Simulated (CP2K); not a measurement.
# Inner-shell spectrum of furan

Wanted: line positions and strengths at the C K edge of furan. Measured (soft X-ray transmission XANES with attosecond high-harmonic source, reported in Non-Adiabatic Electronic and Vibrational Ring-Opening Dynamics resolved with Attosecond Core-Level Spectroscopy, arxiv:2209.04330, 2022): first C 1s → π* (here C1 (bonded to 2 C and H)) at 285.6 eV and second C 1s → π* (here C3 (bonded to C, O and H)) at 286.5 eV.

Method: linear-response TDDFT with core-valence separation, all-electron GAPW, in CP2K 2026.2.

### 1. The starting structure

Bond lengths: C1–C2 1.416 Å, C2–C3 1.375 Å, C3–O4 1.358 Å, C1–C5 1.375 Å, O4–C5 1.358 Å, C1–H6 1.081 Å, C2–H7 1.081 Å, C3–H8 1.081 Å, C5–H9 1.081 Å. Angles: C1–C2–C3 106.1°, C1–C2–H7 127.7°, C3–C2–H7 126.1°, C2–C1–C5 106.1°, C2–C1–H6 127.7°, C5–C1–H6 126.1°, C2–C3–O4 110.4°, C2–C3–H8 134.0°, O4–C3–H8 115.6°, C3–O4–C5 106.8°, C1–C5–O4 110.4°, C1–C5–H9 134.0°, O4–C5–H9 115.6°.

### 2. Geometry

The start structure is a rough guess, built from the bonding pattern.

The input, run.inp:

```
&GLOBAL
  PROJECT mol
  RUN_TYPE GEO_OPT
  PRINT_LEVEL LOW
  PREFERRED_DIAG_LIBRARY SCALAPACK
&END GLOBAL
&MOTION
  &GEO_OPT
    OPTIMIZER BFGS
    MAX_ITER 60
    MAX_FORCE 6.0E-4
    MAX_DR 6.0E-3
    RMS_DR 3.0E-3
  &END GEO_OPT
&END MOTION
&FORCE_EVAL
  &DFT
    BASIS_SET_FILE_NAME BASIS_MOLOPT_UZH
    POTENTIAL_FILE_NAME POTENTIAL_UZH
    CHARGE 0
    &MGRID
      CUTOFF 320
      REL_CUTOFF 40
    &END MGRID
    &SCF
      EPS_SCF 1.0E-6
      MAX_SCF 60
    &END SCF
    &XC
      &XC_FUNCTIONAL PBE
      &END XC_FUNCTIONAL
    &END XC
  &END DFT
  &SUBSYS
    &CELL
      ABC 12 12 12
      PERIODIC XYZ
    &END CELL
    &TOPOLOGY
      &CENTER_COORDINATES
      &END CENTER_COORDINATES
    &END TOPOLOGY
    &COORD
      C     0.377600    0.949700   -0.115800
      C    -0.929600    0.407700   -0.165800
      C    -0.794000   -0.940600    0.070000
      O     0.512300   -1.259700    0.261300
      C     1.219500   -0.105800    0.147100
      H     0.671500    1.980500   -0.253800
      H    -1.856200    0.932500   -0.350500
      H    -1.490000   -1.765500    0.131500
      H     2.288800   -0.198800    0.276000
    &END COORD
    &KIND C
      BASIS_SET TZV2P-MOLOPT-PBE-GTH-q4
      POTENTIAL GTH-PBE-q4
    &END KIND
    &KIND O
      BASIS_SET TZV2P-MOLOPT-PBE-GTH-q6
      POTENTIAL GTH-PBE-q6
    &END KIND
    &KIND H
      BASIS_SET TZV2P-MOLOPT-PBE-GTH-q1
      POTENTIAL GTH-PBE-q1
    &END KIND
  &END SUBSYS
&END FORCE_EVAL
```

On the command line:

```sh
> OMP_NUM_THREADS=2 cp2k.psmp -i run.inp -o run.out
```

Numbers of over 12 decimals in the logs are rounded to 6 here.

The program printed:

```text
 [... set-up and first SCF ...]
    15 DIIS/Diag.  0.69E-06    1.3     0.00000066       -41.1160724770  1.92E-13
  *** SCF run converged in    15 steps ***
  Electronic density on regular grids:        -25.9999999724        0.0000000276
  Core density on regular grids:               25.9999999983       -0.0000000017
  Total charge density on r-space grids:        0.0000000259
  Total charge density g-space grids:           0.0000000259
  Overlap energy of the core charge distribution:               2.49142e-06
[...]
Total charge density on r-space grids:        0.0000000341
  Total charge density g-space grids:           0.0000000341
  Overlap energy of the core charge distribution:               2.49782e-06
  Self energy of the core charge distribution:               -100.493747
  Core Hamiltonian energy:                                     30.456503
  Hartree energy:                                              40.771500
  Exchange-correlation energy:                                -11.851204
  Total energy:                                               -41.116944
 ENERGY| Total FORCE_EVAL ( QS ) energy [hartree]            -41.116944
```

Run time: 2 min. Hardware: 2 threads of Arm Neoverse V1, shared host; peak memory 1 GiB; 3.3 min of CPU time.

The optimisation converged. Bond lengths (Å): C1–C2 1.435, C1–C5 1.366, C2–C3 1.366, C3–O4 1.377, O4–C5 1.376, C–H 1.083 to 1.084.

### 3. C K edge, PBEh(45%), aug-cc-pVDZ

One atom of each bonding pattern is excited: C1 (bonded to 2 C and H), counted 2 times and C3 (bonded to C, O and H), counted 2 times.

The input, run.inp:

```
&GLOBAL
  PROJECT mol
  RUN_TYPE ENERGY
  PRINT_LEVEL LOW
  PREFERRED_DIAG_LIBRARY SCALAPACK
&END GLOBAL
&FORCE_EVAL
  &DFT
    BASIS_SET_FILE_NAME EMSL_BASIS_SETS
    POTENTIAL_FILE_NAME POTENTIAL
    AUTO_BASIS RI_XAS MEDIUM
    CHARGE 0
    &MGRID
      CUTOFF 300
      REL_CUTOFF 50
      NGRIDS 5
    &END MGRID
    &QS
      METHOD GAPW
    &END QS
    &POISSON
      PERIODIC NONE
      PSOLVER WAVELET
    &END POISSON
    &SCF
      SCF_GUESS ATOMIC
      EPS_SCF 1.0E-07
      MAX_SCF 60
    &END SCF
    &XC
      &XC_FUNCTIONAL
        &HYB_GGA_XC_PBEH
          _BETA 0.45
        &END HYB_GGA_XC_PBEH
      &END XC_FUNCTIONAL
      &HF
        FRACTION 0.45
        &MEMORY
          MAX_MEMORY 3600
        &END MEMORY
      &END HF
    &END XC
    &XAS_TDP
      &DONOR_STATES
        DEFINE_EXCITED BY_INDEX
        ATOM_LIST 1 3
        STATE_TYPES 1s 1s
        N_SEARCH 5
        LOCALIZE
      &END DONOR_STATES
      TAMM_DANCOFF T
      N_EXCITED 30
      GRID C 150 200
      &KERNEL
        RI_REGION 3
        &XC_FUNCTIONAL
          &HYB_GGA_XC_PBEH
            _BETA 0.45
          &END HYB_GGA_XC_PBEH
        &END XC_FUNCTIONAL
        &EXACT_EXCHANGE
          FRACTION 0.45
        &END EXACT_EXCHANGE
      &END KERNEL
    &END XAS_TDP
    &LOCALIZE
    &END LOCALIZE
  &END DFT
  &SUBSYS
    &CELL
      ABC 13 13 13
      PERIODIC NONE
    &END CELL
    &TOPOLOGY
      &CENTER_COORDINATES
      &END CENTER_COORDINATES
    &END TOPOLOGY
    &COORD
      C     0.387210    0.947625   -0.115703
      C    -0.936440    0.396603   -0.166499
      C    -0.804735   -0.941404    0.072209
      O     0.518720   -1.267001    0.269054
      C     1.228647   -0.095018    0.148754
      H     0.672998    1.983501   -0.259139
      H    -1.862842    0.927641   -0.355498
      H    -1.503783   -1.766702    0.131172
      H     2.300224   -0.185246    0.275650
    &END COORD
    &KIND C
      BASIS_SET aug-cc-pVDZ
      POTENTIAL ALL
    &END KIND
    &KIND O
      BASIS_SET aug-cc-pVDZ
      POTENTIAL ALL
    &END KIND
    &KIND H
      BASIS_SET aug-cc-pVDZ
      POTENTIAL ALL
    &END KIND
  &END SUBSYS
&END FORCE_EVAL
```

The program printed:

```text
[banner, memory and clock lines left out]
 [... set-up lines ...]
 [... banner ...]
 TOTAL NUMBERS AND MAXIMUM NUMBERS
  Total number of            - Atomic kinds:                                   3
                             - Atoms:                                          9
                             - Shell sets:                                    60
                             - Shells:                                        65
                             - Primitive Cartesian functions:                113
                             - Cartesian basis functions:                    161
                             - Spherical basis functions:                    151
  Maximum angular momentum of the orbital basis functions:                     2
 SCF PARAMETERS         Density guess:                                    ATOMIC
                        max_scf:                                              60
                        max_scf_history:                                       0
                        max_diis:                                              4
                        eps_scf:                                        1.00E-07
                        eps_scf_history:                                0.00E+00
                        eps_diis:                                       1.00E-01
                        eps_eigval:                                     1.00E-05
                        level_shift [a.u.]:                             0.000000
                        Mixing method:                           DIRECT_P_MIXING
                        No outer SCF
 Extrapolation method: initial_guess
 Number of electrons:                                                         36
 Number of occupied orbitals:                                                 18
 Number of molecular orbitals:                                                18
 Number of orbital functions:                                                151
 Number of independent orbital functions:                                    151
 SCF WAVEFUNCTION OPTIMIZATION
  Step     Update method      Time    Convergence         Total energy    Change
     1 P_Mix/Diag. 0.40E+00    9.7     0.65631339      -231.2997675799 -2.31E+02
     2 P_Mix/Diag. 0.40E+00    2.7     0.35762701      -230.5194728321  7.80E-01
     3 P_Mix/Diag. 0.40E+00    2.7     0.20666160      -230.1638531000  3.56E-01
     4 P_Mix/Diag. 0.40E+00    2.7     0.12177259      -229.9932697109  1.71E-01
     5 P_Mix/Diag. 0.40E+00    2.7     0.07361062      -229.9068202566  8.64E-02
     6 DIIS/Diag.  0.44E-02    2.7     0.07573459      -229.8608476756  4.60E-02
     7 DIIS/Diag.  0.16E-02    2.7     0.00120368      -229.8006484842  6.02E-02
     8 DIIS/Diag.  0.23E-02    2.6     0.00420410      -229.8006446307  3.85E-06
     9 DIIS/Diag.  0.39E-03    2.5     0.00021359      -229.8006519620 -7.33E-06
    10 DIIS/Diag.  0.85E-04    2.6     0.00019709      -229.8006522612 -2.99E-07
    11 DIIS/Diag.  0.20E-04    2.6     0.00000995      -229.8006522811 -1.99E-08
    12 DIIS/Diag.  0.16E-04    2.7     0.00000815      -229.8006522814 -3.45E-10
    13 DIIS/Diag.  0.43E-05    2.7     0.00000242      -229.8006522816 -1.39E-10
    14 DIIS/Diag.  0.89E-06    2.7     0.00000090      -229.8006522816 -1.45E-11
    15 DIIS/Diag.  0.13E-06    2.7     0.00000017      -229.8006522816 -1.88E-12
    16 DIIS/Diag.  0.31E-07    2.6     0.00000004      -229.8006522816 -4.26E-13
  *** SCF run converged in    16 steps ***
  Electronic density on regular grids:        -26.6943703028        9.3056296972
  Core density on regular grids:               36.0000000000       -0.0000000000
  Hard and soft densities (Lebedev):         -189.3215954560     -180.0159653795
  Total Rho_soft + Rho1_hard - Rho1_soft      -36.0000003793
  Total charge density (r-space):              -0.0000003793
  Total Rho_soft + Rho0_soft (g-space):        -0.0000004381
  Overlap energy of the core charge distribution:               9.40195e-06
  Self energy of the core charge distribution:               -195.003003
  Core Hamiltonian energy:                                    -33.997678
  Hartree energy:                                              71.048522
  Exchange-correlation energy:                                 -7.259296
  Hartree-Fock Exchange energy:                               -13.645270
  GAPW| Exc from hard and soft atomic rho1:                   -10.578421
  GAPW| local Eh = 1 center integrals:                        -40.365517
  Total energy:                                              -229.800652
  !===========================================================================!
  !                              XAS TDP                                      !
  !    Starting TDDFPT driven X-rays absorption spectroscopy calculations     !
  !===========================================================================!
  # Create and initialize the XAS_TDP environment
 LOCALIZE| The spread relative to a set of orbitals is computed
 LOCALIZE| Orbitals to be localized: Those with index between          1 and        5
 LOCALIZE| Spread defined by the Berry phase operator
 LOCALIZE| Optimal unitary transformation generated by Jacobi algorithm
  XAS_TDP| Reference calculation: Restricted Closed-Shell Kohn-Sham
  XAS_TDP| Tamm-Dancoff Approximation (TDA): On
  XAS_TDP| Transition Dipole Representation: VELOCITY
  XAS_TDP| EPS_PGF_XAS: 1.0E-05 (= EPS_PGF_ORB)
  XAS_TDP| EPS_FILTER: 1.0E-10
  XAS_TDP| Radial Grid(s) Info: Kind,  na,  nr
                                   C, 150, 200
  XAS_TDP| RI Region's Radius:  3.00 Ang
  XAS_TDP| XC Kernel Functional(s) used for the kernel:
 [... set-up lines ...]
  XAS_TDP| Exact Exchange Kernel: Yes
  EXACT_EXCHANGE| Scale: 0.450
  EXACT_EXCHANGE| Potential : Coulomb
  EXACT_EXCHANGE| EPS_SCREENING: 1.0E-08
  XAS_TDP| Overlap matrix occupation:  1.00
  # Localizing core orbitals for better identification
    Spread Functional     sum_in -w_i ln(|z_in|^2)    sum_in w_i(1-|z_in|^2)
                          sum_in w_i(1-|z_in|^2)/n
    Initial Spread (Berry) :                 6.6407868982        6.3953375420
                                             1.2790675084
    Localization by iterative Jacobi rotation
    Localization  for spin   1 converged in      3 iterations
    Spread Functional     sum_in -w_i ln(|z_in|^2)    sum_in w_i(1-|z_in|^2)
                          sum_in w_i(1-|z_in|^2)/n
    Total Spread (Berry) :                   0.4472252484        0.4467718159
                                             0.0893543632
  # Diagonalize localized MOs wrt the KS matrix in the subspace of each excited
    atom for better donor state identification.
  # Assign the relevant subset of the    5  lowest energy MOs to excited atoms
                    Associated    Associated        Distance to   MO spread (Ang^2)
  Spin  MO index    atom index     atom kind    MO center (Ang)   -w_i ln(|z_ij|^2)
     1         2             3             C          1.309E-04           2.756E-02
     1         5             1             C          2.015E-05           2.757E-02
  # Integrating the xc kernel on the atomic grids ...
      Excited atom, natoms in RI_REGION:
                 1                    8
                 3                    7
  # Computing the RI 3-center Coulomb integrals ...
  # Computing the RI 3-center Exchange integrals for batch    1(/   1) of 2 atoms of kind: C
  # Start of calculations for donor state of type 1s for atom   1 of kind C
    The following localized MO(s) have been associated with the donor state(s)
    based on the overlap with the components of a minimal STO basis:
                                             Spin   MO index     overlap(sum)
                                                1          5          0.98206
    The next best overlap for spin 1 is 0.00000 for MO with index    1
    Mulliken population analysis retricted to the associated MO(s) yields:
                                                  Spin  MO index     charge
                                                     1         5      0.981
    Calculations done:
    First singlet XAS excitation energy (eV):                282.053537
  # Start of calculations for donor state of type 1s for atom   3 of kind C
    The following localized MO(s) have been associated with the donor state(s)
    based on the overlap with the components of a minimal STO basis:
                                             Spin   MO index     overlap(sum)
                                                1          2          0.98748
    The next best overlap for spin 1 is 0.00000 for MO with index    1
    Mulliken population analysis retricted to the associated MO(s) yields:
                                                  Spin  MO index     charge
                                                     1         2      0.987
    Calculations done:
    First singlet XAS excitation energy (eV):                282.728826
  !===========================================================================!
  !     End of TDDFPT driven X-rays absorption spectroscopy calculations      !
  !===========================================================================!
 ENERGY| Total FORCE_EVAL ( QS ) energy [hartree]           -229.800652
```

The job ended after 60 s (2 threads; peak memory 1.6 GiB).

151 basis functions. The leading line of an atom is its first one with 35 % of the strongest within 2.5 eV of its lowest line over the strength cut. The first lines with a strength over 0.0015, states within 0.01 eV together:

| atom | energy (eV) | states | strength, one atom |
| --- | --- | --- | --- |
| C1 (bonded to 2 C and H), 2 alike | 282.05 | 1 | 0.0463 |
|  | 284.21 | 1 | 0.0094 |
|  | 284.33 | 1 | 0.0085 |
|  | 285.25 | 1 | 0.0017 |
|  | 285.82 | 2 | 0.0023 |
|  | 285.94 | 1 | 0.0036 |
|  | 286.03 | 1 | 0.0025 |
| C3 (bonded to C, O and H), 2 alike | 282.73 | 1 | 0.0532 |
|  | 285.55 | 1 | 0.0143 |
|  | 286.35 | 1 | 0.0122 |
|  | 286.55 | 1 | 0.0054 |
|  | 286.59 | 1 | 0.0030 |
|  | 286.83 | 1 | 0.0050 |
|  | 287.17 | 2 | 0.0050 |

On this uncorrected scale the thresholds (GW2X ionisation energy less its shift, from the run below) lie at C1 286.0 and C3 287.4 eV; lines above them are discretised continuum.

Broadened with Gaussians of full width 0.5 eV, alike atoms added (oscillator strength per eV; rows of zeros left out):

| E (eV) | sum | C1 | C3 |
| --- | --- | --- | --- |
| 281.50 | 0.006 | 0.006 | 0.000 |
| 281.75 | 0.062 | 0.062 | 0.000 |
| 282.00 | 0.169 | 0.169 | 0.001 |
| 282.25 | 0.129 | 0.114 | 0.016 |
| 282.50 | 0.131 | 0.019 | 0.112 |
| 282.75 | 0.200 | 0.001 | 0.199 |
| 283.00 | 0.089 | 0.000 | 0.089 |
| 283.25 | 0.010 | 0.000 | 0.010 |
| 283.75 | 0.004 | 0.004 | 0.000 |
| 284.00 | 0.031 | 0.031 | 0.000 |
| 284.25 | 0.065 | 0.065 | 0.000 |
| 284.50 | 0.037 | 0.037 | 0.000 |
| 284.75 | 0.007 | 0.007 | 0.000 |
| 285.00 | 0.007 | 0.005 | 0.002 |
| 285.25 | 0.028 | 0.009 | 0.020 |
| 285.50 | 0.061 | 0.009 | 0.052 |
| 285.75 | 0.057 | 0.022 | 0.036 |
| 286.00 | 0.047 | 0.028 | 0.018 |
| 286.25 | 0.063 | 0.011 | 0.052 |
| 286.50 | 0.075 | 0.004 | 0.072 |
| 286.75 | 0.073 | 0.023 | 0.050 |
| 287.00 | 0.090 | 0.057 | 0.033 |
| 287.25 | 0.069 | 0.039 | 0.030 |
| 287.50 | 0.033 | 0.012 | 0.021 |
| 287.75 | 0.026 | 0.015 | 0.011 |
| 288.00 | 0.057 | 0.023 | 0.034 |
| 288.25 | 0.127 | 0.047 | 0.081 |
| 288.50 | 0.148 | 0.073 | 0.075 |
| 288.75 | 0.082 | 0.042 | 0.040 |
| 289.00 | 0.026 | 0.007 | 0.019 |
| 289.25 | 0.019 | 0.003 | 0.016 |
| 289.50 | 0.021 | 0.008 | 0.012 |
| 289.75 | 0.027 | 0.016 | 0.012 |
| 290.00 | 0.031 | 0.022 | 0.009 |
| 290.25 | 0.017 | 0.010 | 0.008 |
| 290.50 | 0.010 | 0.002 | 0.008 |
| 290.75 | 0.009 | 0.003 | 0.006 |
| 291.00 | 0.013 | 0.005 | 0.009 |
| 291.25 | 0.016 | 0.007 | 0.010 |
| 291.50 | 0.016 | 0.011 | 0.005 |
| 291.75 | 0.027 | 0.024 | 0.003 |

(Continued in part 2 of 2.)

[Banner, clock and machine lines of the logs are left out without a mark of their own.]

[Logs are printed without paths, hosts, clocks, repeated set-up lines and the standing remarks that a program may print on its own settings, such as how far it seeks lower states.]

[Hosts, paths, dates, database ids (printed as entryN), source tags and the programs' standing remarks are cut or masked in the printed files.]
